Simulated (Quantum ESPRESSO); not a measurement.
Computed results, one entry a study.

```xyz
2
Lattice="-2.080 0.000 2.080 0.000 2.080 2.080 -2.080 2.080 0.000" Properties=species:S:1:pos:R:3 pbc="T T T" subject="MgO (Periclase): what a setting does to the phonons" method="DFT LDA, scalar-relativistic, plane waves, PseudoDojo norm-conserving pseudopotentials" program="Quantum ESPRESSO 7.5" settings_of_one_run="cutoff 84 Ry, 12×12×12 k-mesh, fixed occupations, response threshold 1.00e-18, field response on, q point (0, 0, 0)" notes="The database entry behind the starting cell differs from later determinations by our own check (about 0.1 % long). Loose values of tr2_ph turn the lowest mode imaginary, an artefact that vanishes at the tightest setting. These are harmonic frequencies at zero temperature: anharmonic shifts and linewidths and thermal expansion are left out." space_group_after_relaxation="Fm-3m" volume_per_atom="9.00 Å³" gap_on_the_k_mesh="5.06 eV" highest_optical_zone_centre_mode_no_lo_to_term="409.3 cm⁻¹" highest_mode_moved_by_the_lo_to_term="717.5 cm⁻¹" mean_high_frequency_dielectric_constant="3.17" largest_born_charge_in_size_third_of_the_trace="1.97 e" mean_static_dielectric_constant="9.75" imaginary_optical_modes_at_the_zone_centre_no_q_mesh_in_this_session="none" shift_between_the_two_tightest_values_of_ecutwfc="0.090 cm⁻¹" shift_between_the_two_tightest_values_of_k_divisions="0.0100 cm⁻¹" shift_between_the_two_tightest_values_of_ecutrho_ecutwfc="0 cm⁻¹" shift_between_the_two_tightest_values_of_conv_thr="0 cm⁻¹" shift_between_the_two_tightest_values_of_tr2_ph="0 cm⁻¹" cheapest_settings_within_5_cm_minus1_each="84 Ry, 4×4×4 k-points, tr2_ph 1e-12"
Mg    0.000    0.000    0.000
O    -2.080    2.080    2.080
```

Wall times in the study that this comes from, which may hold more runs than are used here (LDA, MgO, 2 atoms), on shared hosts:

| program | run | k-mesh | cutoff | hardware | runs | wall time |
| --- | --- | --- | --- | --- | --- | --- |
| Quantum ESPRESSO's pw.x | SCF | 2×2×2 to 16×16×16 | 29 Ry to 105 Ry | 4 MPI ranks of Arm Neoverse N1 | 25 | 1.6 to 24 s each |
| Quantum ESPRESSO's pw.x | cell relaxation | 10×10×10 | 84 Ry | 4 MPI ranks of Arm Neoverse N1 | 1 | 31 s |
| Quantum ESPRESSO's ph.x | phonons by linear response | 4×4×4 to 16×16×16 | 67 Ry to 105 Ry | 4 MPI ranks of Arm Neoverse N1 | 18 | 17 s to 6.8 min each |
| Quantum ESPRESSO's dynmat.x | zone-centre modes, IR and Raman | 12×12×12 | 84 Ry | 1 thread of Arm Neoverse N1 | 2 | 0.48 s each |
| Quantum ESPRESSO's ph.x | phonons by linear response (altered settings) | 2×2×2 to 12×12×12 | 29 Ry to 84 Ry | 4 MPI ranks of Arm Neoverse N1 | 15 | 15 s to 3.5 min each |

Each time is that of one step. Some steps read the files of earlier runs, which need not all be listed here.

[Host names and launcher messages were left out of these logs when they were recorded.]

[Logs are printed without paths, hosts, clocks, repeated set-up lines and the standing remarks that a program may print on its own settings, such as how far it seeks lower states.]

[Hosts, paths, dates, database ids (printed as entryN), source tags and the programs' standing remarks are cut or masked in the printed files.]
